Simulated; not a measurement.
# Al2O3 (R-3c): Li_i (void), q = 0

How does the lattice of Al2O3 (R-3c) respond to Li_i (void) at charge 0, and which states lie at the filling edge? The model is a cell of 80 host atoms with 1 Li put in.

Main program and level: unnamed code; plane-wave PAW DFT, PBEsol; relaxation and single points of a defect supercell.

### 1. Set-up

The cell holds 81 atoms: 32 Al, 48 O and 1 Li. Its edges and angles: a = 10.278 Å, b = 10.278 Å, c = 10.278 Å, α = 55.3°, β = 55.3°, γ = 55.3°. It derives from Al2O3 (space group R-3c). Nearest the centre at fractional (0.495, 0.496, 0.009): Li81 at 0.00 Å, Al63 at 1.93 Å, Al12 at 1.93 Å, O47 at 1.93 Å, O10 at 1.93 Å, O59 at 1.98 Å, O28 at 1.98 Å, O75 at 2.04 Å.

As a file:

```xyz
81
Lattice="4.7733 2.7559 8.6752 -4.7733 2.7559 8.6752 0.0000 -5.5117 8.6752" Properties=species:S:1:pos:R:3 pbc="T T T"
Al    0.0000    0.0000    8.4317
Al    0.0000    0.0000   11.0876
Al    0.0000    0.0000    1.9253
Al    0.0000    0.0000    4.5811
O     0.9268   -1.3779    5.4220
O     1.6567    0.1137    7.5908
O    -1.6567   -0.1137    5.4220
O     0.7299    1.4916    5.4220
O    -0.7299   -1.4916    7.5908
O    -0.9268    1.3779    7.5908
Al    0.0000   -2.7559   12.7694
Al    0.0000   -2.7559   15.4252
Al    0.0000   -2.7559    6.2629
Al    0.0000   -2.7559    8.9188
O     0.9268   -4.1338    9.7597
O     1.6567   -2.6422   11.9285
O    -1.6567   -2.8696    9.7597
O     0.7299   -1.2642    9.7597
O    -0.7299   -4.2475   11.9285
O    -0.9268   -1.3779   11.9285
Al   -2.3867    1.3779   12.7694
Al   -2.3867    1.3779   15.4252
Al   -2.3867    1.3779    6.2629
Al   -2.3867    1.3779    8.9188
O    -1.4598    0.0000    9.7597
O    -0.7299    1.4916   11.9285
O    -4.0434    1.2642    9.7597
O    -1.6567    2.8696    9.7597
O    -3.1166   -0.1137   11.9285
O    -3.3135    2.7559   11.9285
Al   -2.3867   -1.3779   17.1070
Al   -2.3867   -1.3779   19.7628
Al   -2.3867   -1.3779   10.6005
Al   -2.3867   -1.3779   13.2564
O    -1.4598   -2.7559   14.0973
O    -0.7299   -1.2642   16.2661
O    -4.0434   -1.4916   14.0973
O    -1.6567    0.1137   14.0973
O    -3.1166   -2.8696   16.2661
O    -3.3135    0.0000   16.2661
Al    2.3867    1.3779   12.7694
Al    2.3867    1.3779   15.4252
Al    2.3867    1.3779    6.2629
Al    2.3867    1.3779    8.9188
O     3.3135    0.0000    9.7597
O     4.0434    1.4916   11.9285
O     0.7299    1.2642    9.7597
O     3.1166    2.8696    9.7597
O     1.6567   -0.1137   11.9285
O     1.4598    2.7559   11.9285
Al    2.3867   -1.3779   17.1070
Al    2.3867   -1.3779   19.7628
Al    2.3867   -1.3779   10.6005
Al    2.3867   -1.3779   13.2564
O     3.3135   -2.7559   14.0973
O     4.0434   -1.2642   16.2661
O     0.7299   -1.4916   14.0973
O     3.1166    0.1137   14.0973
O     1.6567   -2.8696   16.2661
O     1.4598    0.0000   16.2661
Al    0.0000    2.7559   17.1070
Al    0.0000    2.7559   19.7628
Al    0.0000    2.7559   10.6005
Al    0.0000    2.7559   13.2564
O     0.9268    1.3779   14.0973
O     1.6567    2.8696   16.2661
O    -1.6567    2.6422   14.0973
O     0.7299    4.2475   14.0973
O    -0.7299    1.2642   16.2661
O    -0.9268    4.1338   16.2661
Al    0.0000    0.0000   21.4446
Al    0.0000    0.0000   24.1004
Al    0.0000    0.0000   14.9382
Al    0.0000    0.0000   17.5940
O     0.9268   -1.3779   18.4349
O     1.6567    0.1137   20.6037
O    -1.6567   -0.1137   18.4349
O     0.7299    1.4916   18.4349
O    -0.7299   -1.4916   20.6037
O    -0.9268    1.3779   20.6037
Li   -0.0052    2.6795    8.6753
```

Known beforehand: the electronic dielectric constant, (3.29, 3.29, 3.26), and the static one, (9.66, 9.66, 11.75), from a response run on this crystal (DFPT, PBEsol) at that run's own cell.

The cell's shortest repeat is 9.5 Å.

The run is spin-polarised, with the moment locked to 1 μB.

### 2. Relaxation, PBEsol

Each atom starts 0.05 Å or so off its site in a random direction. Forces are taken at one point at (¼, ¼, ¼). The electron count is odd, so at least one spin is unpaired; this run locks the moment at 1 μB.

Input file q0_M1.relax/input.yaml:

```yaml
crystal:
  lattice:
    - [2.38665266, 1.37793456, 4.33762254]
    - [-2.38665266, 1.37793456, 4.33762254]
    - [0.0, -2.75586912, 4.33762254]
  atoms:
    - { symbol: Al, position: [0.6479532, 0.6479532, 0.6479532] }
    - { symbol: Al, position: [0.8520468, 0.8520468, 0.8520468] }
    - { symbol: Al, position: [0.1479532, 0.1479532, 0.1479532] }
    - { symbol: Al, position: [0.3520468, 0.3520468, 0.3520468] }
    - { symbol: O, position: [0.44416831, 0.05583169, 0.75] }
    - { symbol: O, position: [0.94416831, 0.25, 0.55583169] }
    - { symbol: O, position: [0.05583169, 0.75, 0.44416831] }
    - { symbol: O, position: [0.75, 0.44416831, 0.05583169] }
    - { symbol: O, position: [0.25, 0.55583169, 0.94416831] }
    - { symbol: O, position: [0.55583169, 0.94416831, 0.25] }
  supercell: [2, 2, 2]
  defects:
    - { interstitial: { symbol: Li, position: [0.494839, 0.495925, 0.009237] } }
basis:
  ecutwfc: 420
  xc_grid: 2
hamiltonian:
  xc: pbesol
  pseudopotentials: { kind: paw, paw: { folder: soft_1 }, xc_functional: pbe }
kpoints:
  mp_grid: { grid: [1, 1, 1], shift: [0.25, 0.25, 0.25] }
magnetization:
  spin_polarized: true
  initial_magnetization: 1
  spin_locking: { lock_magnetization: hard }
scf:
  occupations: { method: fixed }
  max_iter: 80
output:
  forces: true
  charged_corrections: { epsilon: [3.29, 3.29, 3.26], static_epsilon: [9.66, 9.66, 11.75] }
relax:
  f_tol: 0.02
  max_steps: 80
  random_displacement: { amplitude: 0.05, seed: 5483 }
checkpoint:
  write: "../q0_M1.relax.run"
  compress: false
  write_wavefunctions: true
  write_every: 100000
```

On the command line:

```
dft run input.yaml --threads 4 --pin off --max-ram 7536MiB --backend cpu --events-out ev --progress --plain --runs-dir out
```

Numbers of over 12 decimals in the logs are rounded to 6 here.

The log of the run:

```text
[... repeated set-up lines and file paths are left out, and long positions are rounded to six places ...]
Engine: dft, aarch64-unknown-linux-gnu
Pseudopotentials: kind: paw
Pseudopotential: Al, paw, valence charge 3, recommended cutoff 420 eV (normal), soft_1/Al.paw
Pseudopotential: O, paw, valence charge 6, recommended cutoff 420 eV (normal), soft_1/O.paw
Pseudopotential: Li, paw, valence charge 3, recommended cutoff 420 eV (normal), soft_1/Li.paw
Functional definition: PBEsol
  exchange = pbesol_x
  correlation = pbesol_c
Crystal: 81 atoms, lattice volume = 684.717 Å³
Basis set: ecut = 420 eV, 13355 PW (Γ), exchange–correlation on 144×144×144 points (8 copies of the dense FFT grid, shifted against one another)
Bands: 275, of which v1, the nominal top of the filled ones, is band 194 counted from 1 (193 counted from 0)
Symmetry: 1 space group operations
k-points: 1
Non-local potential: Al, projectors of the file, l = 0: 2, l = 1: 2, l = 2: 1
Non-local potential: O, projectors of the file, l = 0: 2, l = 1: 2, l = 2: 1
Non-local potential: Li, projectors of the file, l = 0: 3, l = 1: 2, l = 2: 1
PAW form: soft (Blöchl's): semilocal exchange-correlation on the pseudo side does not see the compensation charge
PAW frozen core: Al, regenerated for the run's functional, and the local potential with it (the file was generated under x = pbe(κ = 0.804, μ = 0.219515), c = pbe(β = 0.066725))
PAW frozen core: O, regenerated for the run's functional, and the local potential with it (the file was generated under x = pbe(κ = 0.804, μ = 0.219515), c = pbe(β = 0.066725))
PAW one-centre angular grid: Al, 110 points (default); XC on 64 Gauss nodes
PAW one-centre angular grid: O, 110 points (default); XC on 64 Gauss nodes
PAW one-centre angular grid: Li, 110 points (default); XC on 64 Gauss nodes
Initial density: superposition of atomic densities (chi_scale 0.1, normalization cell, long waves kept (reshape's long-wave potential 0.23 eV rms))
Starting moments: Σ|m| = 1 μB on 81 of 81 sites
Initial wavefunctions: pseudopotential atomic-orbital guess
Functional: x = pbesol(κ = 0.804, μ = 0.123457), c = pbesol(β = 0.046)
SCF iter   1: F=—  HF=-44053.077549 eV  |F-HF|=—  |Δ(HF+E_count)|=         —  Δρ=5.87e-2 (↑5.82e-2 ↓5.87e-2)  dr2=9.03e1  dr2_m=8.78e-3  M=1.000 μB ∫|m|=1.001 μB  β_m=0.30  ethr=3.10e-3  ⟨swp⟩=4.0  Hψ=1790  notcnv=0  defer=158
preconditioner: auto → Resta (q_TF=auto, 2.481 Å⁻¹)  ε∞=3.3  [insulator: Δε(μ)=0.555 eV  Ē_g=18.271 eV  n_scr=174 (ndim 8)  ℏωp=27.8 eV  f_vac=0.000  ε∞_Penn≈3.3]
spin=Collinear: Resta preconditioning applied to the charge; magnetization (m = ρ↑ − ρ↓) channel mixes plain (no charge-response kernel on spin).
SCF iter   2: F=—  HF=-44033.619950 eV  |F-HF|=—  |Δ(HF+E_count)|=    1.95e1  Δρ=2.88e-2 (↑2.82e-2 ↓2.88e-2)  dr2=2.31e1  dr2_m=2.82e-3  M=1.000 μB ∫|m|=1.003 μB  β_m=0.44  ethr=3.10e-3  ⟨swp⟩=2.0  Hψ=918  notcnv=0  defer=154
SCF iter   3: F=—  HF=-44027.353596 eV  |F-HF|=—  |Δ(HF+E_count)|=    6.27e0  Δρ=1.22e-2 (↑1.20e-2 ↓1.22e-2)  dr2=2.14e0  dr2_m=6.83e-4  M=1.000 μB ∫|m|=1.011 μB  β_m=0.69  ethr=3.10e-3  ⟨swp⟩=3.0  Hψ=785  notcnv=0  defer=159
SCF iter   4: F=—  HF=-44026.905968 eV  |F-HF|=—  |Δ(HF+E_count)|=   4.48e-1  Δρ=1.20e-3 (↑1.00e-3 ↓1.20e-3)  dr2=1.75e-2  dr2_m=2.28e-4  M=1.000 μB ∫|m|=1.019 μB  β_m=0.76  ethr=5.54e-4  ⟨swp⟩=3.5  Hψ=860  notcnv=0  defer=159
SCF iter   5: F=—  HF=-44026.911341 eV  |F-HF|=—  |Δ(HF+E_count)|=   5.37e-3  Δρ=4.75e-4 (↑4.65e-4 ↓4.75e-4)  dr2=3.81e-3  dr2_m=3.71e-5  M=1.000 μB ∫|m|=1.020 μB  β_m=0.73  ethr=4.52e-6  ⟨swp⟩=3.0  Hψ=787  notcnv=0  defer=159
SCF iter   6: F=—  HF=-44026.911814 eV  |F-HF|=—  |Δ(HF+E_count)|=   4.73e-4  Δρ=1.63e-4 (↑1.63e-4 ↓1.63e-4)  dr2=4.53e-4  dr2_m=9.56e-6  M=1.000 μB ∫|m|=1.021 μB  β_m=0.75  ethr=9.86e-7  ⟨swp⟩=2.0  Hψ=939  notcnv=0  defer=159
SCF iter   7: F=—  HF=-44026.911965 eV  |F-HF|=—  |Δ(HF+E_count)|=   1.51e-4  Δρ=4.46e-5 (↑4.46e-5 ↓4.14e-5)  dr2=3.86e-5  dr2_m=1.19e-6  M=1.000 μB ∫|m|=1.021 μB  β_m=0.88  ethr=1.17e-7  ⟨swp⟩=2.0  Hψ=682  notcnv=0  defer=159
SCF iter   8: F=—  HF=-44026.911993 eV  |F-HF|=—  |Δ(HF+E_count)|=   2.77e-5  Δρ=2.62e-5 (↑2.62e-5 ↓2.56e-5)  dr2=1.31e-5  dr2_m=3.05e-8  M=1.000 μB ∫|m|=1.021 μB  β_m=0.72  ethr=2.58e-9  ⟨swp⟩=4.0  Hψ=1351  notcnv=0
SCF iter   9: F=-44026.911991 eV  HF=-44026.911991 eV  |F-HF|=2.70e-8  |Δ(HF+E_count)|=   2.19e-6  Δρ=3.26e-6 (↑3.21e-6 ↓3.26e-6)  dr2=2.08e-7  dr2_m=2.02e-10  M=1.000 μB ∫|m|=1.021 μB  ethr=2.58e-9  ⟨swp⟩=3.0  Hψ=1234  notcnv=0
SCF 1 converged in 9 iterations: F = -44026.911991 eV  dr2 = 2.08e-7
  greatest PAW one-centre occupation: 1.001 electrons in one spin orbital (limit 2), on the Li atom at site 80 (counted from 0), in its partial waves of l = 0
relax step   1: F+E_penalty+E_count = -44026.91199072 eV  Δ(F+E_penalty+E_count) = +0.000e0 eV  max|allowed force component| = 7.067e0 eV/Å  Δτ_max = 0.0000 Å  (9 SCF iters, dr2 threshold 1.00e-5 eV, accepted)
[... the SCF cycles and remarks between the steps are left out from here to the last step ...]
relax step   2: F+E_penalty+E_count = -44029.22176733 eV  Δ(F+E_penalty+E_count) = -2.310e0 eV  max|allowed force component| = 4.174e0 eV/Å  Δτ_max = 0.0993 Å  (5 SCF iters, dr2 threshold 1.00e-4 eV, accepted)
relax step   3: F+E_penalty+E_count = -44030.48015724 eV  Δ(F+E_penalty+E_count) = -1.258e0 eV  max|allowed force component| = 4.435e-1 eV/Å  Δτ_max = 0.1341 Å  (6 SCF iters, dr2 threshold 1.00e-4 eV, accepted)
relax step   4: F+E_penalty+E_count = -44030.58737779 eV  Δ(F+E_penalty+E_count) = -1.072e-1 eV  max|allowed force component| = 1.668e-1 eV/Å  Δτ_max = 0.0278 Å  (5 SCF iters, dr2 threshold 1.23e-5 eV, accepted)
relax step   5: F+E_penalty+E_count = -44030.60275159 eV  Δ(F+E_penalty+E_count) = -1.537e-2 eV  max|allowed force component| = 2.484e-2 eV/Å  Δτ_max = 0.0171 Å  (5 SCF iters, dr2 threshold 1.74e-6 eV, accepted)
SCF iter   1: F=—  HF=-44030.602533 eV  |F-HF|=—  |Δ(HF+E_count)|=         —  Δρ=6.26e-5 (↑6.07e-5 ↓6.26e-5)  dr2=9.56e-5  dr2_m=3.12e-8  M=1.000 μB ∫|m|=1.019 μB  β_m=0.30  ethr=1.41e-7  ⟨swp⟩=4.0  Hψ=1071  notcnv=0  defer=159
SCF iter   2: F=—  HF=-44030.602981 eV  |F-HF|=—  |Δ(HF+E_count)|=   4.48e-4  Δρ=4.30e-5 (↑4.14e-5 ↓4.30e-5)  dr2=4.58e-5  dr2_m=1.94e-8  M=1.000 μB ∫|m|=1.019 μB  β_m=0.62  ethr=2.47e-8  ⟨swp⟩=1.5  Hψ=567  notcnv=0  defer=153
SCF iter   3: F=—  HF=-44030.602966 eV  |F-HF|=—  |Δ(HF+E_count)|=   1.49e-5  Δρ=8.56e-6 (↑8.51e-6 ↓8.56e-6)  dr2=1.44e-6  dr2_m=1.27e-9  M=1.000 μB ∫|m|=1.019 μB  β_m=0.61  ethr=1.18e-8  ⟨swp⟩=2.0  Hψ=686  notcnv=0  defer=153
SCF iter   4: F=—  HF=-44030.602965 eV  |F-HF|=—  |Δ(HF+E_count)|=   2.92e-7  Δρ=2.97e-6 (↑2.91e-6 ↓2.97e-6)  dr2=1.94e-7  dr2_m=2.94e-10  M=1.000 μB ∫|m|=1.019 μB  β_m=0.76  ethr=3.72e-10  ⟨swp⟩=2.0  Hψ=718  notcnv=0  defer=153
SCF iter   5: F=-44030.602965 eV  HF=-44030.602965 eV  |F-HF|=1.04e-8  |Δ(HF+E_count)|=   2.97e-8  Δρ=8.58e-7 (↑8.58e-7 ↓8.56e-7)  dr2=1.49e-8  dr2_m=1.28e-11  M=1.000 μB ∫|m|=1.019 μB  ethr=2.58e-11  ⟨swp⟩=3.0  Hψ=1288  notcnv=0
SCF 6 converged in 5 iterations: F = -44030.602965 eV  dr2 = 1.49e-8
relax step   6: F+E_penalty+E_count = -44030.60296538 eV  Δ(F+E_penalty+E_count) = -2.138e-4 eV  max|allowed force component| = 3.676e-3 eV/Å  Δτ_max = 0.0013 Å  (5 SCF iters, accepted)
NSCF: frozen V_eff on 1 k-points
the band table was solved once a step of the walk had ended and its energy, with any forces and stress, was formed, with the checks that follow a solve (2880 applications of the Hamiltonian). They found nothing against the state; [...]
SCF converged after 5 iterations
Magnetization: 1.0000 μB (194.0000 up, 193.0000 down)
Absolute magnetization: 1.0194 μB (∫|ρ↑−ρ↓|, with the PAW one-centre terms)
Spin contamination: 0.0001 ħ² per cell (⟨S²⟩ above its minimum at these occupations)
Per-site moments (μB) at R_I (Å): [(0.00451169, 0.760859), (0.00393574, 0.764713), (0.00402046, 0.764183), [... 78 left out ...]
Free energy (F): -44030.602965 eV
Harris-Foulkes:  -44030.602965 eV  (|F-HF|=1.04e-8)
Internal energy: -44030.602965 eV  (E = F + TS)
E sigma→0 (E₀):  -44030.602965 eV
Fermi energy:    13.881193 (↑ 13.881193, ↓ 7.533978) eV
--- Per-component energies (eV) ---
  E_band       = 422.482455
  E_kinetic    = 9125.973651
  E_local      = -15742.337023  (includes V_loc(G=0)·N_el)
  E_nonlocal   = 2810.347825
  E_hartree    = 5953.580715
  E_xc         = -4696.362534
  E_vxc        = -5435.661054  (∫ρ·V_xc dr)
  E_paw        = -22202.063017  (= ΣΔE_a)
  E_vpaw       = -2243.040856  (= ΣTr[D̂ρ^β])
  E_aug_tail   = 0.038234  (compensation charges beyond the density's cutoff)
  E_ewald      = -19282.087085
  E_core_change = 2.306270  (= ΣΔE_core)
  E_smearing   = -0.000000  (= −TS)
  E_closure    = 0.000000  (closes the sum)
  Σ components = -44030.602965   (vs F -44030.602965, Δ=0.00e0)
--- Forces (eV/Å), atoms counted from 1 ---
  atom   1  Al    -0.00038220     0.00287261     0.00027396
  atom   2  Al     0.00031211     0.00011894     0.00007832
  [... 7 atoms left out ...]
  atom  10  O      0.00086681     0.00221680     0.00241110
  [... 1 atom left out ...]
  atom  12  Al    -0.00022187     0.00024462    -0.00019190
  [... 15 atoms left out ...]
  atom  28  O      0.00283514     0.00054212    -0.00238857
  [... 7 atoms left out ...]
  atom  36  O      0.00176644    -0.00195334     0.00180474
  [... 10 atoms left out ...]
  atom  47  O     -0.00180881     0.00197142    -0.00215793
  [... 11 atoms left out ...]
  atom  59  O     -0.00265896    -0.00042212     0.00214680
  [... 3 atoms left out ...]
  atom  63  Al    -0.00003911     0.00007412     0.00004057
  [... 11 atoms left out ...]
  atom  75  O     -0.00107460    -0.00249088    -0.00228884
  [... 5 atoms left out ...]
  atom  81  Li    -0.00002402     0.00018696     0.00040201
  max |Σ_I F_I| component: 3.27e-5 eV/Å
--- Band table (eV) ---
  k-point 0 ↑: bands = ["-34.5377", "-11.4823", "-10.9657", "-10.5808", [... 267 left out ...] "20.6526", "20.6629", "20.7026", "20.7026"]
  k-point 0 ↓: bands = ["-34.5336", "-11.4658", "-10.9496", "-10.5657", [... 267 left out ...] "20.6892", "20.6981", "20.7400", "20.7401"]
--- Relaxed structure (6 steps of the walk, 6 accepted, 0 SCFs on fresh bases) ---
  F+E_penalty+E_count = -44030.60296538 eV   max|allowed force component| = 3.676e-3 eV/Å
  atoms:
    - { symbol: Al, position: [0.321329, 0.322913, 0.325497] }
    - { symbol: Al, position: [0.425799, 0.425739, 0.425685] }
    [... 7 atoms left out ...]
    - { symbol: O, position: [0.284140, 0.469239, 0.119511] }
    [... 1 atom left out ...]
    - { symbol: Al, position: [0.416921, 0.417154, 0.917300] }
    [... 15 atoms left out ...]
    - { symbol: O, position: [0.380092, 0.715327, 0.030605] }
    [... 7 atoms left out ...]
    - { symbol: O, position: [0.469006, 0.619370, 0.784521] }
    [... 10 atoms left out ...]
    - { symbol: O, position: [0.530224, 0.380328, 0.215467] }
    [... 11 atoms left out ...]
    - { symbol: O, position: [0.619134, 0.284373, 0.969385] }
    [... 3 atoms left out ...]
    - { symbol: Al, position: [0.582306, 0.582543, 0.082687] }
    [... 11 atoms left out ...]
    - { symbol: O, position: [0.715090, 0.530458, 0.880473] }
    [... 5 atoms left out ...]
    - { symbol: Li, position: [0.499614, 0.499845, -5.722265129182169e-6] }
```

The job ended after 93 s (4 threads of Arm Neoverse V1, shared host; peak memory 2.3 GiB).

Relaxation path:

```
step  energy less that of the first step (eV)  largest force component (eV/Å)
   1                                   0.0000                          7.0674
   2                                  -2.3098                          4.1738
   3                                  -3.5682                          0.4435
   4                                  -3.6754                          0.1668
   5                                  -3.6908                          0.0248
   6                                  -3.6910                          0.0037
```

The atoms that moved most (Å, from the sites as typed, ahead of the random displacement, the mean shift of all atoms taken out):

| atom | dx | dy | dz | length |
| --- | --- | --- | --- | --- |
| Al12 | 0.000 | -0.001 | -0.227 | 0.227 |
| Al63 | 0.000 | -0.001 | 0.227 | 0.227 |
| Al11 | 0.000 | -0.001 | -0.112 | 0.112 |
| Al64 | 0.000 | -0.001 | 0.112 | 0.112 |
| Li81 | 0.005 | 0.075 | 0.000 | 0.076 |
| O36 | 0.013 | -0.060 | -0.014 | 0.063 |
| O75 | -0.044 | -0.042 | 0.014 | 0.063 |
| O28 | 0.058 | -0.019 | 0.014 | 0.062 |

The largest force component ends at 0.0037 eV/Å, within the tolerance of 0.02 eV/Å. The energy fell by 3.69 eV, counted from the randomly displaced start.

Neighbours of Li81 at the end:

```csv
atom,distance (Å)
O10,1.942
O59,1.942
O36,1.942
O47,1.942
O75,1.942
O28,1.942
Al12,2.152
Al63,2.152
```

[end of part 1 of 2]

[Logs are printed without paths, hosts, clocks, repeated set-up lines and the standing remarks that a program may print on its own settings, such as how far it seeks lower states.]

[Hosts, paths, dates, database ids (printed as entryN), source tags and the programs' standing remarks are cut or masked in the printed files.]

[A defect's name tells the site on which it was built; relaxed atoms can leave that site.]

[For some hosts the program warned that the k-mesh of the response run may be too coarse for force constants and the static dielectric constant; such warnings are not shown here.]
